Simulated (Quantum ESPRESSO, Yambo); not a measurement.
# Excitons of CaF2 (Fluorite): kernels and approximations, part 2 of 2

How far does the k mesh set the exciton binding of CaF2 (Fluorite)?

Quantum ESPRESSO 7.5 and Yambo 5.3.0; PBE and many-body steps on it, plane waves. Known limits of the many-body steps: not at the basis limit; coarse k mesh; bindings not settled in the k mesh.

So far. Step 20 (Triplet (no exchange term)): The lowest triplet lies at 9.189 eV; without spin-orbit coupling triplets are dark, so no spectrum is read. Step 21 (Empty states on the mesh, 12×12×12 mesh, 21 bands): On this mesh the gap is 7.332 eV.

## (23) k mesh (12×12×12)

This step: Bethe-Salpeter equation on PBE with a scissors shift, plane waves, norm-conserving pseudopotentials.

bse15.in

```
optics
bss
bse
em1s
dipoles
rim_cut
RandQpts= 1000000
RandGvec= 1 RL
Chimod= "HARTREE"
BSKmod= "SEX"
BSEmod= "resonant"
BSSmod= "d"
BSENGexx= 20 Ry
BSENGBlk= 4 Ry
% BSEQptR
 1 | 1 |
%
% BSEBands
 10 | 13 |
%
% BEnRange
 0 | 13 | eV
%
% BDmRange
 0.1 | 0.1 | eV
%
BEnSteps= 131
% BLongDir
 1 | 0 | 0 |
%
% BndsRnXs
 2 | 21 |
%
NGsBlkXs= 4 Ry
% LongDrXs
 1 | 1 | 1 |
%
% KfnQP_E
 2.987 | 1.0 | 1.0 |
%
WRbsWF
FFTGvecs= 32 Ry
```

Started as:

```sh
$ OMP_NUM_THREADS=1 mpirun -n 4 yambo -F bse15.in -J bse15 -C bse15 > bse15.log
```

Numbers from this step:

```yaml
transitions_in_the_window: 5184
direct_gap_of_the_transition_levels: 10.57 eV
lowest_state: 9.266 eV
first_strong_exciton_over_a_fiftieth_of_the_strongest_listed: 9.395 eV
binding_of_the_lowest_state_below_the_direct_gap: 1.306 eV
coulomb_term_of_one_mesh_cell: 0.4967 eV
```

The lowest state lies at 9.266 eV, 1.306 eV under the direct gap.

The window of bands is narrower than in the first exciton run, so this row is not like for like with it.

The program warns that the window of bands cuts a degenerate level, which breaks the symmetry of states and spectrum.

## (24) Triplet (no exchange term)

bse16.in, as its differences from bse15.in of step 23:

```diff
@@ -12,3 +12,3 @@
 BSSmod= "d"
-BSENGexx= 20 Ry
+BSENGexx= 1 RL
 BSENGBlk= 4 Ry
```

Started as:

```sh
$ OMP_NUM_THREADS=1 mpirun -n 4 yambo -F bse16.in -J bse16,bse15_W -C bse16 > bse16.log
```

The lowest triplet lies at 9.172 eV; without spin-orbit coupling triplets are dark, so no spectrum is read.

The program warns that the window of bands cuts a degenerate level, which breaks the symmetry of states and spectrum.

## (25) Spectrum in a wider window

bse17.in

```
optics
bss
bse
em1s
dipoles
rim_cut
RandQpts= 1000000
RandGvec= 1 RL
Chimod= "HARTREE"
BSKmod= "SEX"
BSEmod= "resonant"
BSSmod= "h"
BSENGexx= 20 Ry
BSENGBlk= 4 Ry
% BSEQptR
 1 | 1 |
%
% BSEBands
 10 | 16 |
%
% BEnRange
 0 | 16 | eV
%
% BDmRange
 0.1 | 0.1 | eV
%
BEnSteps= 161
% BLongDir
 1 | 0 | 0 |
%
% BndsRnXs
 2 | 21 |
%
NGsBlkXs= 4 Ry
% LongDrXs
 1 | 1 | 1 |
%
% KfnQP_E
 2.987 | 1.0 | 1.0 |
%
BSHayTrs= -0.02
FFTGvecs= 32 Ry
```

Started as:

```sh
$ OMP_NUM_THREADS=1 mpirun -n 4 yambo -F bse17.in -J bse17,bse15_W -C bse17 > bse17.log
```

Numbers from this step:

```
transitions in the window           : 20736
direct gap of the transition levels : 10.57 eV
```

The ε₂ has structure finer than the step of the table below, so its rows give means over 0.5 eV, whole bins alone (the curve runs from 0 to 16 eV). Peaks (eV: height): BSE 9.20: 6.14, 10.10: 4.71; no electron-hole interaction 13.30: 3.90.

Field along x; broadening 0.1 eV; transition window only. Limits: finite bands, cutoff and mesh; exciton not shown settled in the k mesh. The ε₂ by photon energy; means over each step:

```
photon energy (eV)      BSE  no electron-hole interaction
               0.5  0.00241                       0.00142
               1.0  0.00268                       0.00154
               1.5  0.00301                       0.00168
               2.0  0.00340                       0.00183
               2.5  0.00387                       0.00201
               3.0  0.00445                       0.00222
               3.5  0.00517                       0.00247
               4.0  0.00608                       0.00275
               4.5  0.00726                       0.00309
               5.0  0.00884                       0.00349
               5.5   0.0110                       0.00399
               6.0   0.0141                       0.00460
               6.5   0.0189                       0.00536
               7.0   0.0266                       0.00633
               7.5   0.0410                       0.00761
               8.0   0.0733                       0.00935
               8.5    0.188                        0.0118
               9.0     2.10                        0.0155
               9.5     2.18                        0.0218
              10.0     3.38                        0.0352
              10.5     2.27                         0.121
              11.0    0.828                         0.395
              11.5     1.08                         0.586
              12.0    0.734                         0.792
              12.5    0.439                          1.83
              13.0    0.226                          3.50
              13.5    0.114                          3.44
              14.0   0.0533                          2.08
              14.5   0.0246                         0.679
              15.0   0.0133                         0.173
              15.5  0.00988                        0.0573
```

The program warns that the window of bands cuts a degenerate level, which breaks the symmetry of states and spectrum.

## (26) The runs together

```
                       run      mesh  transitions  broadening (eV)  direct gap (eV)  lowest state (eV)  binding (eV)  mesh cell's term (eV)  tallest peak (eV)  height
                  excitons     4×4×4         1536              0.1           10.572              9.006         1.566                  1.494               9.90    12.3
triplet (no exchange term)     4×4×4         1536              0.1           10.572              8.887         1.685                  1.494                  -       -
            k mesh (6×6×6)     6×6×6         2592              0.1           10.572              9.129         1.443                  0.995              10.10    3.61
triplet (no exchange term)     6×6×6         2592              0.1           10.572              9.035         1.537                  0.995                  -       -
            k mesh (8×8×8)     8×8×8         3072              0.1           10.572              9.250         1.322                  0.745               9.40    2.95
triplet (no exchange term)     8×8×8         3072              0.1           10.572              9.163         1.409                  0.745                  -       -
         k mesh (10×10×10)  10×10×10         3000              0.1           10.572              9.281         1.291                  0.596               9.40    2.57
triplet (no exchange term)  10×10×10         3000              0.1           10.572              9.189         1.383                  0.596                  -       -
         k mesh (12×12×12)  12×12×12         5184              0.1           10.572              9.266         1.306                  0.497               9.40    2.61
triplet (no exchange term)  12×12×12         5184              0.1           10.572              9.172         1.400                  0.497                  -       -
spectrum in a wider window  12×12×12        20736              0.1           10.572                  -             -                      -               9.20    6.14
```

## (27) Outcome

```
excitons                   : lowest state 9.006 eV (not settled in the k mesh)
triplet (no exchange term) : lowest state 8.887 eV (not settled in the k mesh)
k mesh (6×6×6)             : lowest state 9.129 eV (not settled in the k mesh)
triplet (no exchange term) : lowest state 9.035 eV (not settled in the k mesh)
k mesh (8×8×8)             : lowest state 9.250 eV (not settled in the k mesh)
triplet (no exchange term) : lowest state 9.163 eV (not settled in the k mesh)
k mesh (10×10×10)          : lowest state 9.281 eV
triplet (no exchange term) : lowest state 9.189 eV
k mesh (12×12×12)          : lowest state 9.266 eV
triplet (no exchange term) : lowest state 9.172 eV
```

In words: On the 4×4×4 mesh the lowest exciton lies at 9.006 eV, 1.566 eV below the direct gap; one cell of the mesh carries a screened Coulomb term of 1.49 eV, so this binding is not shown settled. Between the two densest meshes the binding falls by -0.15 of the fall in the mesh cell's term (the screened Coulomb energy of a charge repeated on the supercell that the mesh stands for), so it has nearly stopped following the mesh. Triplet (no exchange term), against «excitons (4×4×4)»: the lowest state moves by −0.120 eV (keys changed: BSENGexx). Triplets are dark. k mesh (6×6×6), against «excitons (4×4×4)»: the lowest state moves by +0.123 eV (keys changed: BSEBands, the mesh and the band window). Triplet (no exchange term), against «k mesh (6×6×6)»: the lowest state moves by −0.093 eV (keys changed: BSENGexx). Triplets are dark. k mesh (8×8×8), against «k mesh (6×6×6)»: the lowest state moves by +0.121 eV (keys changed: BSEBands, the mesh and the band window). Triplet (no exchange term), against «k mesh (8×8×8)»: the lowest state moves by −0.087 eV (keys changed: BSENGexx). Triplets are dark. k mesh (10×10×10), against «k mesh (8×8×8)»: the lowest state moves by +0.032 eV (keys changed: BSEBands, the mesh and the band window). Triplet (no exchange term), against «k mesh (10×10×10)»: the lowest state moves by −0.093 eV (keys changed: BSENGexx). Triplets are dark. k mesh (12×12×12), against «k mesh (10×10×10)»: the lowest state moves by −0.015 eV. Triplet (no exchange term), against «k mesh (12×12×12)»: the lowest state moves by −0.094 eV (keys changed: BSENGexx). Triplets are dark. A rigid shift treats all transitions alike. In the G0W0 table the openings from the upper filled bands to the empty bands at the same k run from +2.99 to +5.26 eV (median +4.80), where the shift is +2.99 eV, so peaks stand off by such differences. Lines within a few meV of each other can be one level split by numerical noise, or distinct levels. Screening is static and electronic alone, and only transitions inside the band window count. The 4×4×4 mesh is coarse for this cell, which bears on the long-range parts of exchange and screening.

[Paths, hosts, dates, memory and timing lines, banners, echoed tables and standing remarks are left out of the program output.]

[Logs are printed without paths, hosts, clocks, repeated set-up lines and the standing remarks that a program may print on its own settings, such as how far it seeks lower states.]

[Runs of the session that timed out or met a known fault of the program may be left out.]

[Hosts, paths, dates, database ids (printed as entryN), source tags and the programs' standing remarks are cut or masked in the printed files.]
